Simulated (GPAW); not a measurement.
**Cost against accuracy in the optics of CdNi3P (model structure)**

Aim: to see which settings the spectrum of CdNi3P (model structure) depends on, and what each costs. The structure is a model built here, which may or may not match a known phase. It was built so: All N replaced by P in the Pm-3m structure of CdNi3N. The cell given below was relaxed beforehand with the unnamed code.

Program: GPAW 26.7.0. Level of theory: DFT, revPBE, plane-wave PAW (GPAW data sets), scalar-relativistic, RPA, optical limit. Results are calculated unless marked as measured.

Most raw output is cut from this account.

### Step 1. Set-up

The structure is cubic, space group Pm-3m (No. 221). Conventional cell: a = 4.226 Å, b = 4.226 Å, c = 4.226 Å, α = 90.00°, β = 90.00°, γ = 90.00°. Nearest to Cd lie 12 Ni at 2.99 Å. Nearest to Ni lie 2 P at 2.11 Å and 8 Ni at 2.99 Å and 4 Cd at 2.99 Å. Nearest to P lie 6 Ni at 2.11 Å. All N replaced by P in the Pm-3m structure of CdNi3N. Farther neighbours are not listed.

Structure file:

```
Cd Ni P
1.0
     4.22609    0.00000    0.00000
     0.00000    4.22609    0.00000
     0.00000    0.00000    4.22609
Cd Ni P
1 3 1
Direct
  0.00000 0.00000 0.00000
  0.50000 0.50000 0.00000
  0.50000 0.00000 0.50000
  0.00000 0.50000 0.50000
  0.50000 0.50000 0.50000
```

### Step 2. Ground state

First the ground state: is it a metal or has it a gap?

This step: DFT, revPBE, plane-wave PAW (GPAW data sets), scalar-relativistic, ground state (GPAW 26.7.0).

gs.py

```python
from ase import Atoms
from ase.dft.bandgap import bandgap
from gpaw import GPAW, PW, FermiDirac

atoms = Atoms(['Cd', 'Ni', 'Ni', 'Ni', 'P'],
              cell=[[4.22609018, 0.00000000, 0.00000000],
                    [0.00000000, 4.22609018, 0.00000000],
                    [0.00000000, 0.00000000, 4.22609018]],
              scaled_positions=[[1.00000000, 1.00000000, 0.00000000],
                                [0.50000000, 0.50000000, 1.00000000],
                                [0.50000000, 0.00000000, 0.50000000],
                                [0.00000000, 0.50000000, 0.50000000],
                                [0.50000000, 0.50000000, 0.50000000]],
              pbc=[True, True, True])
atoms.set_initial_magnetic_moments([0.0, 1.0, 1.0, 1.0, 0.0])
atoms.calc = GPAW(mode=PW(450), xc='revPBE', kpts={'size': (5, 5, 5), 'gamma': True},
                  occupations=FermiDirac(0.05), maxiter=150, txt='gs.txt')
print('energy (eV)', atoms.get_potential_energy())
print('Fermi level (eV)', atoms.calc.get_fermi_level())
print('valence electrons', atoms.calc.get_number_of_electrons())
print('gap (eV)', bandgap(atoms.calc, output=None)[0])
print('direct gap (eV)', bandgap(atoms.calc, direct=True, output=None)[0])
print('moments', atoms.get_magnetic_moments().round(3).tolist())
atoms.calc.write('gs.gpw')
```

Started as:

```bash
$ OMP_NUM_THREADS=1 python gs.py
```

Wall time 49 s (1 thread of Arm Neoverse V1, shared host); peak memory 0.18 GiB.

Read-outs, printed or worked out from the files:

| Property | Result |
| --- | --- |
| energy | -26.56 eV |
| Fermi energy | 7.262 eV |
| electrons | 65 |

There are states at the Fermi level within the smearing, so the occupations stay smeared and the carriers get a Drude term.

### Step 3. Bands for the response

The response needs many more empty bands than the density does.

This step: DFT, revPBE, plane-wave PAW (GPAW data sets), scalar-relativistic, bands at fixed density (GPAW 26.7.0).

nscf.py

```python
from ase.dft.bandgap import bandgap
from gpaw import GPAW, FermiDirac

calc = GPAW('gs.gpw').fixed_density(kpts={'size': (8, 8, 8), 'gamma': True}, nbands=68, convergence={'bands': 62},
                                    occupations=FermiDirac(0.05), txt='nscf.txt')
print('gap (eV)', bandgap(calc, output=None)[0])
print('direct gap (eV)', bandgap(calc, direct=True, output=None)[0])
calc.write('full.gpw', mode='all')
```

Started as:

```bash
$ OMP_NUM_THREADS=1 python nscf.py
```

It took 4.6 min on 1 thread; peak memory 0.31 GiB.

### Step 4. Dielectric function, RPA

Transitions between filled and empty bands, summed over the zone, give the optical response, so mesh, band count and broadening shape it.

The induced potential is part of this response.

This step: DFT, revPBE, plane-wave PAW (GPAW data sets), scalar-relativistic, RPA, optical limit (GPAW 26.7.0).

df.py

```python
from gpaw.response.df import DielectricFunction

df = DielectricFunction('full.gpw', frequencies={'type': 'nonlinear', 'domega0': 0.03, 'omega2': 8},
                        ecut=50,
                        eta=0.2,
                        nbands=62,
                        rate=0.2,
                        txt='df.txt')
for direction in ['x']:
    df.get_dielectric_function(xc='RPA', direction=direction, filename=f'df_{direction}.csv')
```

Started as:

```bash
$ OMP_NUM_THREADS=1 python df.py
```

Wall time 49 s (1 thread); peak memory 0.37 GiB.

Sum at mesh points, not converged in k. The Im ε, E ∥ x by photon energy; read off at these points:

```
photon energy (eV)  Im ε, E ∥ x
               1.0         22.0
               1.5         14.7
               2.0         12.8
               2.5         13.6
               3.0         11.3
               3.5         9.47
               4.0         9.62
               4.5         7.13
               5.0         7.00
               5.5         6.54
               6.0         5.33
               6.5         5.86
               7.0         5.06
               7.5         4.55
               8.0         3.60
               8.5         3.20
               9.0         2.51
               9.5         1.82
              10.0         1.49
              10.5         1.39
              11.0         1.50
              11.5         1.17
              12.0         1.16
              12.5         1.27
              13.0         1.10
              13.5        0.979
              14.0        0.833
              14.5        0.754
              15.0        0.760
              15.5        0.723
              16.0        0.754
              16.5        0.728
              17.0        0.759
              17.5        0.652
              18.0        0.601
              18.5        0.533
              19.0        0.473
              19.5        0.490
```

The Im ε, E ∥ x has a distinct peak at 2.55 eV. 

### Step 5. Carrier damping, 0.4 eV

The Drude term's damping is changed.

Changes to df.py since step 4:

```diff
@@ -6,3 +6,3 @@
                         nbands=62,
-                        rate=0.2,
+                        rate=0.4,
                         txt='df.txt')
```

Started as:

```bash
$ OMP_NUM_THREADS=1 python df.py
```

Wall time 49 s (1 thread); peak memory 0.37 GiB.

The runs together. Im ε against photon energy; read off at these points:

```
photon energy (eV)  base run  carrier damping, 0.4 eV
               1.0      22.0                        -
               1.5      14.7                     16.2
               2.0      12.8                     13.5
               2.5      13.6                     13.9
               3.0      11.3                     11.6
               3.5      9.47                     9.61
               4.0      9.62                     9.72
               4.5      7.13                     7.20
               5.0      7.00                     7.05
               5.5      6.54                     6.57
               6.0      5.33                     5.36
               6.5      5.86                     5.88
               7.0      5.06                     5.07
               7.5      4.55                     4.56
               8.0      3.60                     3.61
               8.5      3.20                     3.21
               9.0      2.51                     2.52
               9.5      1.82                     1.83
              10.0      1.49                     1.50
              10.5      1.39                     1.40
              11.0      1.50                     1.50
              11.5      1.17                     1.17
              12.0      1.16                     1.16
              12.5      1.27                     1.27
              13.0      1.10                     1.11
              13.5     0.979                    0.981
              14.0     0.833                    0.835
              14.5     0.754                    0.756
              15.0     0.760                    0.762
              15.5     0.723                    0.725
              16.0     0.754                    0.755
              16.5     0.728                    0.729
              17.0     0.759                    0.761
              17.5     0.652                    0.653
              18.0     0.601                    0.602
              18.5     0.533                    0.534
              19.0     0.473                    0.474
              19.5     0.490                    0.491
```

The Im ε (base run) has a distinct peak at 2.55 eV. 

### Step 6. Another setting tried

In this try the input is made faulty on purpose, to show what that does.

Changes to df.py since step 5:

```diff
@@ -5,4 +5,4 @@
                         eta=0.2,
-                        nbands=62,
-                        rate=0.4,
+                        nbands=34,
+                        rate=0.2,
                         txt='df.txt')
```

Started as:

```bash
$ OMP_NUM_THREADS=1 python df.py
```

It took 16 s on 1 thread; peak memory 0.36 GiB.

The run finished. A setting was moved off its sound value on purpose, so it serves as a test and not as the result.

The fault put into the input: too few bands in the response.

The base run's input doesn't have this fault.

The runs together. Table of Im ε by photon energy; read off at these points:

```
photon energy (eV)  sound run  this run
               1.0       22.0      18.7
               1.5       14.7      11.1
               2.0       12.8      10.2
               2.5       13.6      8.41
               3.0       11.3      5.51
               3.5       9.47      4.39
               4.0       9.62      4.02
               4.5       7.13      2.97
               5.0       7.00      1.55
               5.5       6.54      1.19
               6.0       5.33      1.15
               6.5       5.86     0.937
               7.0       5.06     0.469
               7.5       4.55     0.257
               8.0       3.60     0.138
               8.5       3.20     0.130
               9.0       2.51     0.109
               9.5       1.82     0.101
              10.0       1.49    0.0818
              10.5       1.39    0.0506
              11.0       1.50    0.0364
              11.5       1.17    0.0427
              12.0       1.16    0.0828
              12.5       1.27     0.161
              13.0       1.10    0.0558
              13.5      0.979    0.0323
              14.0      0.833    0.0282
              14.5      0.754    0.0214
              15.0      0.760    0.0132
              15.5      0.723    0.0103
              16.0      0.754   0.00891
              16.5      0.728   0.00788
              17.0      0.759   0.00705
              17.5      0.652   0.00635
              18.0      0.601   0.00577
              18.5      0.533   0.00526
              19.0      0.473   0.00481
              19.5      0.490   0.00442
```

### Step 7. Tetrahedron sum

Tetrahedron integration interpolates energies linearly between mesh points.

Changes to df.py since step 6:

```diff
@@ -5,3 +5,4 @@
                         eta=0.2,
-                        nbands=34,
+                        nbands=62,
+                        integrationmode='tetrahedron integration',
                         rate=0.2,
```

Started as:

```bash
$ OMP_NUM_THREADS=1 python df.py
```

Wall time 58 s (1 thread); peak memory 0.38 GiB.

The tetrahedron sum gives smoother curves; where it departs from the point sum, at least one of the two isn't converged on this mesh.

The runs together. Im ε against photon energy; read off at these points:

```
photon energy (eV)  base run  tetrahedron sum
               1.0      22.0             18.0
               1.5      14.7             13.8
               2.0      12.8             12.3
               2.5      13.6             13.6
               3.0      11.3             11.3
               3.5      9.47             10.1
               4.0      9.62             9.73
               4.5      7.13             7.86
               5.0      7.00             7.21
               5.5      6.54             6.51
               6.0      5.33             5.55
               6.5      5.86             5.27
               7.0      5.06             5.15
               7.5      4.55             4.49
               8.0      3.60             3.59
               8.5      3.20             3.22
               9.0      2.51             2.61
               9.5      1.82             1.99
              10.0      1.49             1.58
              10.5      1.39             1.36
              11.0      1.50             1.39
              11.5      1.17             1.23
              12.0      1.16             1.17
              12.5      1.27             1.29
              13.0      1.10             1.15
              13.5     0.979            0.970
              14.0     0.833            0.828
              14.5     0.754            0.800
              15.0     0.760            0.733
              15.5     0.723            0.763
              16.0     0.754            0.740
              16.5     0.728            0.755
              17.0     0.759            0.776
              17.5     0.652            0.657
              18.0     0.601            0.597
              18.5     0.533            0.533
              19.0     0.473            0.496
              19.5     0.490            0.475
```

### Step 8. Results

What this shows: The carriers' damping of 0.2 eV is typed, not computed; it shapes the response at the lowest energies. The magnetic state comes from one start and need not be the lowest. In this version of GPAW the matrix elements of the optical limit are incomplete, which can lower ε − 1 by up to a tenth where first-row anions or d states rule, and shift it by more in d metals. GPAW's carrier term has the form −ωp²/(ω + i·rate)², which damps like twice the rate and fails at low energy, so the curves leave the lowest energies out. In the base run the sum runs over mesh points 0.19 Å⁻¹ apart with no interpolation, so peaks are partly noise of the mesh, and the Drude plasma energy, a sum over the Fermi surface, isn't converged.

[Machine, clock and banner lines and Python warnings are left out of the logs.]

[Logs are printed without paths, hosts, clocks, repeated set-up lines and the standing remarks that a program may print on its own settings, such as how far it seeks lower states.]

[Hosts, paths, dates, database ids (printed as entryN), source tags and the programs' standing remarks are cut or masked in the printed files.]
